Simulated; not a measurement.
# Sb_Si in SiO2 (P3_121), charge −1, part 2 of 2

How does the lattice of SiO2 (P3_121) respond to Sb_Si at charge −1, and which states lie at the filling edge? The model is a cell of 72 host atoms with 1 Si taken out and 1 Sb put in.

Plane-wave PAW DFT, r2SCAN; relaxation and single points of a defect supercell at fixed charge in a uniform background.

So far: The structure; Relaxation, r2SCAN.

## Step 2: Relaxation, r2SCAN (continued)

Level of this step: plane-wave PAW DFT, r2SCAN; relaxation of all atoms of a defect supercell at fixed charge in a uniform background; PAW set soft_1.

Step by step:

```csv
step,energy less that of the first step (eV),largest force component (eV/Å)
1,0.0000,16.0739
2,-10.2122,6.2009
3,-14.5203,2.3575
4,-15.5061,0.7172
5,-15.7048,0.5553
6,-16.1001,0.4632
7,-16.2873,0.4282
8,-16.4605,0.5352
9,-16.5856,0.3317
10,-16.6523,0.1329
11,-16.6724,0.4533
12,-16.6886,0.2570
13,-16.6308,0.6743
14,-16.7075,0.1480
15,-16.7264,0.0958
16,-16.7316,0.1080
17,-16.7348,0.0657
18,-16.7367,0.1314
19,-16.7402,0.0591
20,-16.7406,0.0156
21,-16.7406,0.0156
```

Relaxation step 13 was tried and not accepted.

The atoms that moved most (Å, from the sites as typed, ahead of the random displacement, the mean shift of all atoms taken out):

```csv
atom,dx,dy,dz,length
O14,0.486,0.048,1.089,1.193
O35,-0.612,0.300,0.470,0.828
O4,0.140,-0.290,-0.439,0.545
Sb10,-0.019,0.499,-0.130,0.516
O9,0.467,0.044,0.212,0.515
O36,-0.012,0.360,0.178,0.402
Si30,0.005,0.018,0.335,0.335
O40,0.283,0.021,-0.164,0.328
```

The largest force component ends at 0.0156 eV/Å, within the tolerance of 0.02 eV/Å. The energy fell by 16.74 eV, counted from the randomly displaced start.

Neighbours of Sb10 at the end:

```csv
atom,distance (Å)
O9,1.982
O16,1.984
O14,2.078
O4,2.134
Si30,3.085
Si2,3.099
O26,3.211
Si38,3.215
O45,3.249
```

## Step 3: Single point

The relaxed structure is kept and the sampling changed to a 2×2×2 shifted mesh. This run also reports how far each state near the gap is spread.

The sampling is now a 2×2×2 shifted mesh.

Contents of qm1.point/input.yaml:

```yaml
crystal:
  checkpoint: "../qm1.relax.run"
  host: checkpoint
total_charge: -1
basis:
  ecutwfc: 500
  xc_grid: 2
hamiltonian:
  xc: r2scan
  pseudopotentials: { kind: paw, paw: { folder: soft_1 } }
kpoints:
  mp_grid: { grid: [2, 2, 2], shift: [0.5, 0.5, 0.5] }
scf:
  occupations: { method: fermi_dirac, width: 0.01 }
  max_iter: 100
output:
  forces: true
  eigenvalues: true
  charged_corrections:
    epsilon: [2.49, 2.49, 2.52]
    static_epsilon: [4.64, 4.64, 4.86]
    defect_position: [0.265514, 0.265514, 0.5]
  eigenstates: { localisation: true }
  populations: true
  band_densities: [{ bands: [v1, v1] }, { bands: [c1, c1] }]
  write_density: true
  write_potential: true
  volumetric_format: npy
checkpoint:
  read: "../qm1.relax.run"
  write: "../qm1.point.run"
  compress: false
  write_wavefunctions: false
  write_every: 100000
```

The run is started by

```console
$ dft run input.yaml --threads 4 --pin off --max-ram 15073MiB --backend cpu --events-out ev --progress --plain --runs-dir out
```

Numbers of over 12 decimals in the logs are rounded to 6 here.

The log of the run:

```text
[...]
crystal.checkpoint: the structure is that of <dir>, a `relax` run, at its step 21: its result, under r2scan at a charge of -1 e; 72 atoms read, 0 with a starting moment; crystal.structure_sha256 for this input is
[...]
Crystal: 72 atoms, lattice volume = 908.797 Å³
Basis set: ecut = 500 eV, 23025 PW (Γ), exchange–correlation on 144×144×160 points (8 copies of the dense FFT grid, shifted against one another)
Bands: 270, of which v1, the nominal top of the filled ones, is band 198 counted from 1 (197 counted from 0)
Symmetry: 1 space group operations
[...]
k-points: 4 of 8 (time reversal used)
[...]
SCF iter   4: F=-48570.078940 eV  HF=-48570.078940 eV  |F-HF|=2.95e-9  |Δ(HF+E_count)|=   1.80e-7  Δρ=3.71e-6  dr2=9.86e-8  dr2_τ=7.34e-9  ethr=2.53e-11  ⟨swp⟩=13.0  Hψ=9016  notcnv=0
SCF 1 converged in 4 iterations: F = -48570.078940 eV  dr2 = 9.86e-8
[...]
SCF converged after 4 iterations
Free energy (F): -48570.078940 eV
[...]
Internal energy: -48570.078940 eV  (E = F + TS)
E sigma→0 (E₀):  -48570.078940 eV
Fermi energy:    7.029980 eV
[...]
--- Forces (eV/Å), atoms counted from 1 ---
  atom   1  Si    -0.00126437    -0.00088681     0.00372726
  atom   2  Si     0.00244894    -0.01094866    -0.00391130
  [... 1 atom left out ...]
  atom   4  O      0.00275817    -0.00137186     0.00479091
  [... 4 atoms left out ...]
  atom   9  O     -0.00472189    -0.00655825     0.00246863
  atom  10  Sb    -0.00978635     0.00928249     0.00158528
  [... 1 atom left out ...]
  atom  12  Si    -0.00096064     0.00087597    -0.00009170
  [... 1 atom left out ...]
  atom  14  O     -0.00225783    -0.00639710    -0.00792394
  [... 1 atom left out ...]
  atom  16  O      0.00226650    -0.00035431     0.00044947
  [... 13 atoms left out ...]
  atom  30  Si     0.00655131    -0.00897605    -0.00463869
  [... 7 atoms left out ...]
  atom  38  Si    -0.00134542    -0.00125705     0.00491589
  [... 6 atoms left out ...]
  atom  45  O     -0.00419165     0.00265797    -0.00078431
  [... 27 atoms left out ...]
  max |Σ_I F_I| component: 1.75e-3 eV/Å
[...]
F Makov-Payne    = n/a  (the rows are of the electrons' constant alone; dft place-levels tells what screens the charge)
[...]
--- Band table (eV) ---
[...]
[... further k-points left out ...]
--- Löwdin populations: 72 sites ---
  site symbol       q [e]
     0     Si      2.2057
     1     Si      2.2715
  [... 1 atom left out ...]
     3      O      6.8573
  [... 4 atoms left out ...]
     8      O      6.8293
     9     Sb     13.4187
  [... 1 atom left out ...]
    11     Si      2.2397
  [... 1 atom left out ...]
    13      O      6.8543
  [... 1 atom left out ...]
    15      O      6.8358
  [... 13 atoms left out ...]
    29     Si      2.2772
  [... 7 atoms left out ...]
    37     Si      2.2459
  [... 6 atoms left out ...]
    44      O      6.8002
  [... 27 atoms left out ...]
  spilling = 0.013233 (of n_electrons = 396.000000)
--- Band densities, each state counted as filled ---
  window                                       electrons  max residual (eV)  cut levels
  bands: [v1, v1]                               2.000000             1.9e-9           0
  bands: [c1, c1]                               2.000000             1.6e-4           0
```

Elapsed: 1.8 min, on 4 threads of Arm Neoverse V1, shared host; peak memory 5.5 GiB.

Reading the cycles: dr2 is the Hartree energy of the density residual (eV), the measure of convergence; HF is the Harris–Foulkes estimate of the energy, which meets the free energy F at convergence.

Under r2SCAN at a 2×2×2 shifted mesh the largest force component on this structure is 0.01 eV/Å.

States next to the filling edge at the first k-point, on the run's own zero (eigenstates.tsv). The participation number counts the atoms that a state is spread over, of 72; bands count from 0.

```csv
spin,band,energy (eV),occupation,participation,largest share on,share
both,192,2.262,2.00,22.9,O16,0.10
both,193,2.334,2.00,14.0,O16,0.17
both,194,2.522,2.00,4.8,O16,0.35
both,195,2.815,2.00,4.6,O14,0.34
both,196,3.129,2.00,4.6,O4,0.34
both,197,4.907,2.00,4.6,Sb10,0.32
both,198,9.197,0.00,5.6,Sb10,0.39
both,199,9.715,0.00,60.7,Sb10,0.04
both,200,10.163,0.00,27.7,Sb10,0.13
both,201,10.537,0.00,53.1,O7,0.04
both,202,10.685,0.00,40.3,Sb10,0.09
```

Under r2SCAN at the first k-point of a 2×2×2 shifted mesh, the highest filled state is spread over 5 of 72 atoms, and the lowest empty one, 4.29 eV above it, is spread over 6 of 72 atoms.

Valence electrons by atom (Löwdin), nearest atoms first, with the excess over far atoms of the same element, which can also hold differences between inequivalent host sites (the log counts sites from 0):

```csv
atom,distance from the centre (Å),electrons,excess
Sb10,0.51,13.419,-
O16,1.51,6.836,0.041
O4,1.98,6.857,0.062
O9,1.99,6.829,0.034
O14,2.25,6.854,0.059
Si12,2.95,2.240,0.033
Si2,3.09,2.272,0.065
Si38,3.19,2.246,0.039
```

Smooth density of the highest filled band in the bc plane at fractional x = 0.266, through the centre, with atoms of Si and O and Sb within 0.45 Å of it.

Values in Å⁻³, 13 rows by 16 columns, each cell a mean:
```
0.00 0.00 0.00 0.00 0.00 0.00 0.00 0.00 0.00 0.00 0.00 0.00 0.00 0.00 0.00 0.00
0.00 0.00 0.00 0.00 0.00 0.00 0.00 0.00 0.00 0.00 0.00 0.00 0.00 0.00 0.00 0.00
0.00 0.00 0.00 0.00 0.00 0.00 0.01 0.00 0.00 0.00 0.00 0.00 0.00 0.00 0.00 0.00
0.00 0.00 0.00 0.00 0.00 0.01 0.02 0.02 0.00 0.00 0.00 0.00 0.00 0.00 0.00 0.00
0.00 0.00 0.00 0.00 0.00 0.01 0.05 0.02 0.00 0.00 0.00 0.00 0.00 0.00 0.00 0.00
0.00 0.00 0.00 0.00 0.01 0.02 0.03 0.01 0.00 0.00 0.00 0.00 0.00 0.00 0.00 0.00
0.00 0.00 0.00 0.00 0.02 0.02 0.16 0.07 0.01 0.00 0.00 0.00 0.00 0.00 0.00 0.00
0.00 0.00 0.00 0.00 0.04 0.10 0.13 0.05 0.01 0.00 0.00 0.00 0.00 0.00 0.00 0.00
0.00 0.00 0.00 0.00 0.00 0.01 0.01 0.00 0.00 0.00 0.00 0.00 0.00 0.00 0.00 0.00
0.00 0.00 0.00 0.00 0.00 0.00 0.00 0.00 0.00 0.00 0.00 0.00 0.00 0.00 0.00 0.00
0.00 0.00 0.00 0.00 0.00 0.00 0.00 0.00 0.00 0.00 0.00 0.00 0.00 0.00 0.00 0.00
0.00 0.00 0.00 0.00 0.00 0.00 0.00 0.00 0.00 0.00 0.00 0.00 0.00 0.00 0.00 0.00
0.00 0.00 0.00 0.00 0.00 0.00 0.00 0.00 0.00 0.00 0.00 0.00 0.00 0.00 0.00 0.00
```
Columns run along b (9.8 Å), rows up along c (10.8 Å). Atoms in or near the plane, at fractional coordinates: Si at (0.27, 0.00), Si at (0.01, 0.18), O at (0.43, 0.05), O at (0.15, 0.11), Sb at (0.32, 0.49), Si at (0.00, 0.66), Si at (0.78, 0.01), Si at (0.50, 0.16), O at (0.94, 0.07), Si at (0.75, 0.50), Si at (0.50, 0.70), O at (0.91, 0.57).

Smooth density of the lowest empty band in the bc plane at fractional x = 0.266, through the centre, with atoms of Si and O and Sb within 0.45 Å of it.

Ten steps, logarithmic in the rise over the least value, from '_' (-0.07 × 1e-2 Å⁻³) to '@' (9.17 × 1e-2 Å⁻³), each cell a mean:
```
......................................::::..............
........................................................
........................................................
........................................................
........................................................
......................::::::............................
....::::..........::==++++--............::::............
::--==--::........--**##**--..........::::::::..........
--++++++::::::..::::==**++::--::......::::::::....::....
==++**++::==--==**##**++++++==::::--::::----::..==++==..
--====::::==::**%%@@@@%%##**==::..::....::--::::--++==..
..::....::::..**@@@@%%%%##**==::........................
........::::__--%%@@##****==--::........................
........::--====--====----::::..........................
........::--++******++--::..............................
..........::==++****++--::..............................
............::--======::................................
..............::::::::::........::::::..................
::..............::::::........::--::::..............::::
............................::::--::....................
........::::..................::::..::::................
........----..........::::..........--::..........::::..
........::::..........----........................::::..
......................::::..............................
```
Columns run along b (9.8 Å), rows up along c (10.8 Å). Atoms in or near the plane, at fractional coordinates: Si at (0.27, 0.00), Si at (0.01, 0.18), O at (0.43, 0.05), O at (0.15, 0.11), Sb at (0.32, 0.49), Si at (0.00, 0.66), Si at (0.78, 0.01), Si at (0.50, 0.16), O at (0.94, 0.07), Si at (0.75, 0.50), Si at (0.50, 0.70), O at (0.91, 0.57).

Electrostatic potential energy in the bc plane at fractional x = 0.266, through the centre, with atoms of Si and O and Sb within 0.45 Å of it. With pseudopotentials it is smooth inside the atoms' cores, unlike the true potential.

Values in eV, 13 rows by 16 columns, each cell a mean:
```
 10   9   4 -16 -22 -14   5   9  10  10   6  -9 -21 -15   4   9
 10  10   8   6   5   6   9  10   7   0   7   8   6   7   9  10
  6   8   9  10  10  10   8   3  -7 -19   3  10  10  10  10   9
-17  -6   7  10  11  10   4 -19 -24 -17   6  10  10   9   7  -5
-27 -20   0   7   9   7  -3 -12 -21 -12  -6   6   8   7  -3 -20
 -4   1  -9  -5 -13 -16  -2   6   6   0 -14 -14 -17 -17 -32 -16
 10  10   7 -10 -32 -32 -16   6   9   8  -1 -25 -20 -16  -2   7
 11  10   9   1 -15 -17  -1   8  10   9   6  -3  -7   3   8  10
  9   9  10   9   8   8   9   9   9   9   9   9   9   9   9   9
-11  -3   7  10  10  10   8   3  -4   3   8  10  10   9   7   0
-22 -24  -1   6  10   9   4 -19 -27 -16   4   8   9   9   4 -20
-15  -8 -22 -16   1   3 -12 -21 -20  -9 -16  -9  -2   0 -17 -22
  8   8   1 -20 -21 -20 -26 -17   6   7   2 -18 -20 -23 -16  -8
```
Columns run along b (9.8 Å; values clipped at the 3rd and 97th percentile), rows up along c (10.8 Å). Atoms in or near the plane, at fractional coordinates: Si at (0.27, 0.00), Si at (0.01, 0.18), O at (0.43, 0.05), O at (0.15, 0.11), Sb at (0.32, 0.49), Si at (0.00, 0.66), Si at (0.78, 0.01), Si at (0.50, 0.16), O at (0.94, 0.07), Si at (0.75, 0.50), Si at (0.50, 0.70), O at (0.91, 0.57).

## Step 4: What came out

* charge: −1
* total moment: none, the run has no spin polarisation
* energy gained in the first finished relaxation of this state as set up: 16.74 eV, from the randomly displaced start
* largest displacement from the ideal sites: 1.19 Å
* neighbours of Sb10: O 1.98, O 1.98, O 2.08, O 2.13, Si 3.08, Si 3.10 Å
* move of Sb10 off its site: 0.52 Å
* highest filled state at the first k-point: spread over 5 of 72 atoms
* lowest empty state at the first k-point: 4.29 eV above it, spread over 6 of 72 atoms

At charge −1 the cell relaxes by 16.74 eV from its start (a figure that depends in part on that start) in its first finished relaxation; after the last one (r2SCAN) atoms stand up to 1.19 Å from the ideal sites; at the first k-point the highest filled state is spread over 5 of 72 atoms and the lowest empty one lies 4.29 eV above it. The energy fell by 16.741 eV from the randomly displaced start; against the sites as typed, O14 ends farthest off, by 1.19 Å, once the mean shift is taken out. Atoms in the farther half of the cell moved by 0.11 Å (median): the host may distort by itself, the coarse k-points may move its atoms, or the cell is too small for the defect's strain, so these moves and energies may not be those of an isolated defect. Keep in mind: r2SCAN makes the gap too small and tends to spread out bound carriers; spin–orbit coupling, which can matter with heavy atoms, is left out.

[Logs are printed without paths, hosts, clocks, repeated set-up lines and the standing remarks that a program may print on its own settings, such as how far it seeks lower states.]

[Hosts, paths, dates, database ids (printed as entryN), source tags and the programs' standing remarks are cut or masked in the printed files.]

[A defect's name tells the site on which it was built; relaxed atoms can leave that site.]

[For some hosts the program warned that the k-mesh of the response run may be too coarse for force constants and the static dielectric constant; such warnings are not shown here.]
